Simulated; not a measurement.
## V_Al-H4 in AlAs (F-43m): charge-transition levels and formation energies

Aim: at which Fermi levels does V_Al-H4 in AlAs (F-43m) change its charge? The model is a cell of 64 host atoms with 1 Al taken out and 4 H put in.

Program: an electronic-structure code. Level of theory: place-levels on LDA runs: charge-transition levels and formation energies with image-charge correction and potential alignment at the atomic sites. Results are calculated unless marked as measured.

### Step 1. The structure

The cell holds 67 atoms: 31 Al, 32 As and 4 H. Its edges and angles: a = 11.258 Å, b = 11.258 Å, c = 11.258 Å, α = 90.0°, β = 90.0°, γ = 90.0°. It derives from AlAs (space group F-43m). Nearest the centre at fractional (0.500, 0.500, 0.500): H67 at 0.92 Å, H65 at 0.92 Å, H64 at 0.92 Å, H66 at 0.92 Å, As31 at 2.44 Å, As53 at 2.44 Å, As8 at 2.44 Å, As46 at 2.44 Å.

Screening for the image-charge correction: ε∞ = 9.51, ε0 = 11.54, from a response run on this crystal (DFPT, PBEsol) at that run's own cell.

The cell's shortest repeat is 11.3 Å.

### Step 2. Charge states

A transition level is the Fermi level at which two charge states cost the same, so each charge needs its own total energy, at its own relaxed structure.

Each atom starts 0.05 Å or so off its site in a random direction: a symmetric start keeps its symmetry, and would miss off-centre moves and Jahn–Teller distortions. Forces are taken at the zone centre alone. The cell holds 1 electron fewer than the neutral one, with a uniform background that keeps it neutral on the whole.

The sampling was tested on the host first: at the k-points planned (1x1x1 Gamma-centred) its energy lies 0.067 eV an atom from the dense-mesh value, so the final energies take a denser sampling.

One of the inputs; charge, spin and start change from state to state.

qp1.relax_smeared/input.yaml

```yaml
crystal:
  lattice:
    - [11.25805814, 0.0, 0.0]
    - [0.0, 0.0, -11.25805814]
    - [0.0, 11.25805814, 0.0]
  atoms:
    - { symbol: Al, position: [0.0, 0.0, 0.0] }
    - { symbol: Al, position: [0.0, 0.25, 0.25] }
[... 5 atom lines left out ...]
    - { symbol: As, position: [0.375, 0.375, 0.375] }
[... 3 atom lines left out ...]
    - { symbol: Al, position: [0.25, 0.25, 0.5] }
[... 6 atom lines left out ...]
    - { symbol: Al, position: [0.25, 0.5, 0.25] }
[... 7 atom lines left out ...]
    - { symbol: Al, position: [0.25, 0.5, 0.75] }
    - { symbol: Al, position: [0.25, 0.75, 0.5] }
[... 2 atom lines left out ...]
    - { symbol: As, position: [0.375, 0.625, 0.625] }
[... 2 atom lines left out ...]
    - { symbol: Al, position: [0.5, 0.25, 0.25] }
[... 7 atom lines left out ...]
    - { symbol: Al, position: [0.5, 0.25, 0.75] }
[... 1 atom line left out ...]
    - { symbol: Al, position: [0.75, 0.25, 0.5] }
[... 1 atom line left out ...]
    - { symbol: As, position: [0.625, 0.375, 0.625] }
[... 3 atom lines left out ...]
    - { symbol: Al, position: [0.5, 0.75, 0.25] }
    - { symbol: Al, position: [0.75, 0.5, 0.25] }
[... 1 atom line left out ...]
    - { symbol: As, position: [0.625, 0.625, 0.375] }
[... 3 atom lines left out ...]
    - { symbol: Al, position: [0.5, 0.75, 0.75] }
    - { symbol: Al, position: [0.75, 0.5, 0.75] }
    - { symbol: Al, position: [0.75, 0.75, 0.5] }
[... 4 atom lines left out ...]
    - { symbol: H, position: [0.45284, 0.45284, 0.45284] }
    - { symbol: H, position: [0.45284, 0.54716, 0.54716] }
    - { symbol: H, position: [0.54716, 0.45284, 0.54716] }
    - { symbol: H, position: [0.54716, 0.54716, 0.45284] }
  host:
    repeats: [2, 2, 2]
    atoms:
      - { symbol: Al, position: [0.0, 0.0, 0.0] }
      - { symbol: Al, position: [0.0, 0.5, 0.5] }
      # ... 6 more atoms of the perfect host
total_charge: 1
basis:
  ecutwfc: 420
  xc_grid: 2
hamiltonian:
  xc: lda
kpoints:
  mp_grid: { grid: [1, 1, 1] }
scf:
  occupations: { method: fermi_dirac, width: 0.01 }
  max_iter: 80
output:
  forces: true
  charged_corrections:
    epsilon: 9.51
    static_epsilon: 11.54
    defect_position: [0.5, 0.5, 0.5]
relax:
  f_tol: 0.01
  max_steps: 80
  random_displacement: { amplitude: 0.05, seed: 496 }
checkpoint:
  write: "../qp1.relax_smeared.run"
  compress: false
  write_wavefunctions: true
  write_every: 100000
```

Run with:

```sh
$ dft run input.yaml --threads 4 --pin off --max-ram 14131MiB --backend cpu --events-out ev --progress --plain --runs-dir out
```

The relaxed structure is kept and the sampling changed to a 2×2×2 shifted mesh.

The run of this state that the levels use, under LDA:

qp1.point/input.yaml

```yaml
crystal:
  checkpoint: "../qp1.relax_smeared.run"
  host: checkpoint
total_charge: 1
basis:
  ecutwfc: 420
  xc_grid: 2
hamiltonian:
  xc: lda
kpoints:
  mp_grid: { grid: [2, 2, 2], shift: [0.5, 0.5, 0.5] }
scf:
  occupations: { method: fermi_dirac, width: 0.01 }
  max_iter: 80
output:
  forces: true
  eigenvalues: true
  charged_corrections:
    epsilon: 9.51
    static_epsilon: 11.54
    defect_position: [0.5, 0.5, 0.5]
  eigenstates: { localisation: true }
  populations: true
  band_densities: [{ bands: [v1, v1] }, { bands: [c1, c1] }]
  write_density: true
  write_potential: true
  volumetric_format: npy
checkpoint:
  write: "../qp1.point.run"
  compress: false
  write_wavefunctions: false
  write_every: 100000
```

Relaxations under LDA at the zone centre alone; times on 4 threads of Arm Neoverse V2, shared host:

```
charge  moment (μB)  occupations    outcome  steps  largest displacement against the far atoms (Å)     time
    +1            0  fermi-dirac  converged      5                                            0.26     42 s
     0            1  fermi-dirac  converged      9                                            0.28  2.5 min
```

Single points under LDA at a 2×2×2 shifted mesh; times on 4 threads of Arm Neoverse V2, shared host:

```
charge  moment (μB)  occupations    outcome     time
    +1            0  fermi-dirac  converged  2.6 min
     0            1  fermi-dirac  converged  6.3 min
```

Distances (Å) from the ideal centre to the nearest atoms after relaxation with LDA:

```
charge  moment (μB)      1.      2.      3.      4.       5.       6.
     0            1  H 1.17  H 1.17  H 1.18  H 1.21  As 2.68  As 2.68
    +1            0  H 1.18  H 1.18  H 1.18  H 1.18  As 2.69  As 2.69
```

### Step 3. place-levels, LDA

A charged cell interacts with its images and the background, and its potential has another zero than the host's. place-levels removes the first by a point-charge model, screened by the static dielectric constant since the ions have relaxed around the charge, and the second by comparing potentials at atoms far from the defect.

The host is a run of the defect-free crystal in the same cutoffs, grids and k-points, so that basis and sampling errors cancel in part in the differences. The host is run in a cell of 8 atoms on a matching mesh. Its band edges are searched through the zone by a band path, so the gap is smaller than, or equal to, that on the mesh. Chemical potentials are energies per atom of Al (fcc) and H (H2 molecule), run with the same functional and cutoff.

levels.point.yaml

```yaml
host:
  run: host.point.run
states: [qp1.point.run, q0_M1.point.run]
geometry_from:
  qp1.point.run: qp1.relax_smeared.run
  q0_M1.point.run: q0_M1.relax_smeared.run
chemical_potentials:
  Al:
    energy: -512.883432
    dataset: <sha256 of the dataset>
  H:
    energy: -15.478237
    dataset: "<sha256 of the dataset>"
epsilon: 9.51
static_epsilon: 11.54
vertical:
  - { from: qp1.point.run, to: qp1.point_neutral.run }
```

Run with:

```sh
$ dft place-levels levels.point.yaml -- --threads 4 --pin off --max-ram 14131MiB
```

Numbers of over 12 decimals in the logs are rounded to 6 here.

What it wrote:

```text
[... repeated set-up lines and file paths are left out, and long positions are rounded to six places ...]
(+1/0) 1.371 eV above the valence edge (+1.632 eV without the band-filling correction), in the conduction band
formation energy of charge +1: +1.062 eV with the Fermi level at the valence edge
formation energy of charge 0: +2.433 eV with the Fermi level at the valence edge
vertical +1 to 0: no energy, since no alignment is typed
  the change from vertical[0].from (qp1.point.run) to vertical[0].to (qp1.point_neutral.run): by its potential at epsilon 9.51 it stands at 0.499 0.499 0.499, with an rms radius of about 8.5 Å (4.9 4.9 4.9 Å across the planes of the cell's vectors); [...]
  edges by lda, gap 1.324 eV; the host is sampled to repeats of 31.84 Å
  the defect's cells are sampled to repeats of 31.84 Å, like sampling
  charge +1: -168753.9640 eV with its correction of +0.065 eV, at epsilon 11.54, aligned at sites: -0.0924 eV, mean over 35 atomic sites at or beyond 5.63 Å from the defect at [0.5000, 0.5000, 0.5000], with +0.000000 for the charge's moments and without [...]
  charge 0: +0.000 eV for its dipole among its images, +0.000 omitted
  states[1] (q0_M1.point.run): levels filled in part (TS 0.005 eV): its energy is of no whole electron's
  of states[0] (qp1.point.run): how wide its charge is, is not read beside other atoms or cores, and a band state would take no correction. [...]
  of states[1] (q0_M1.point.run): a band-filling correction moves a carrier to the host's band edge, which changes its energy by -0.261 eV; [...]
  of vertical[0].from (qp1.point.run): it parts from the run at its places by a charge that spreads by about 4.9 Å along one vector (1.9 Å or more is wide), by its potential at epsilon 9.51, taken for that of held ions (one typed too small widens it), where [...]
  vertical[0].to (qp1.point_neutral.run): levels filled in part (TS 0.006 eV): its energy is of no whole electron's
```

Elapsed: 0.19 s, on 4 threads of Arm Neoverse V2, shared host.

Levels between the charges placed, in eV above the valence top:

```
     gap (eV)  (+1/0)
LDA      1.32    1.37
```

Corrections by state:

```
charge  moment (μB)  image terms and alignment (eV)  band filling (eV)  ε used  over the lowest of its charge, as the program ranks them, band filling apart (eV)
    +1          0.0                           0.065                  -   11.54                                                                              0.000
     0          1.0                           0.000             -0.261       -                                                                              0.000
```

The charged structures listed were also run neutral, and place-levels reads from each pair, by the potential or the spins, how wide the charge is by which they differ; that can be the carrier of either run.

```
charge  rms radius (Å)  spread where it is widest against the cell (Å)  wide from (Å)  reading
    +1             8.5                                            4.91           1.95     wide
```

The neutral runs of these pairs need not share the spin of the lowest neutral state, and very wide values only mean spread over the cell.

From the program's caveats on the states, each cut to its opening words:

- charge +1: how wide its charge is, is not read beside other atoms or cores, and a band state would take no correction
- charge 0 (1 μB): a band-filling correction moves a carrier to the host's band edge, which changes its energy by -0.261 eV
- charge 0 (1 μB): its moments are held at its close (magnetization.spin_locking), by a field of 0.006 eV a Bohr magneton, and its energy and levels are of the state that this [...]

Formation energies (eV), elemental references (Δμ(Al) = 0.00 eV, Δμ(H) = 0.00 eV):

```
charge  Fermi level at the valence top  at the conduction bottom
    +1                            1.06                      2.39
     0                            2.43                      2.43
```

### Step 4. Results

| Property | Result |
| --- | --- |
| gap of the host | 1.32 eV (LDA) |
| level (plus 1/0) | 1.37 eV above the valence top, past the conduction bottom (1.63 eV above the valence top without the band-filling term) |
| lowest of the charges placed, just above the valence top (0.02 eV) | +1 |
| lowest of the charges placed, just below the conduction bottom (0.02 eV) | +1 |
| lowest formation energy at mid-gap of the charges run, elemental references | 1.72 eV |

Of the charges placed (0 and +1), +1 is the lowest from 0.02 eV above the valence top to 0.02 eV below the conduction bottom, a gap of 1.32 eV. Charges above +1 and below 0 were not placed, so these runs say nothing of levels that involve them. States placed: +1 at 0 μB; 0 at 1 μB. Other spin states or structures, where not listed, weren't placed. The program finds carriers beyond a band edge of the host and adds a band-filling term at charge 0 (-0.26 eV); steps to such a charge show no bound level, and a defect level inside a band would be read the same way. H is taken at its element; compounds, which aren't counted here, bound the chemical potentials and would shift these formation energies. Limits: LDA makes the gap too small and tends to spread out bound carriers; force components of up to 0.15 eV/Å remain in a run at the final settings.

[Logs are printed without paths, hosts, clocks, repeated set-up lines and the standing remarks that a program may print on its own settings, such as how far it seeks lower states.]

[Hosts, paths, dates, database ids (printed as entryN), source tags and the programs' standing remarks are cut or masked in the printed files.]

[Where a table of states has a column of steps, it counts the stored structures, which are thinned; the runs took as many ionic steps or more.]

[A defect's name tells the site on which it was built; relaxed atoms can leave that site.]

[For some hosts the program warned that the k-mesh of the response run may be too coarse for force constants and the static dielectric constant; such warnings are not shown here.]
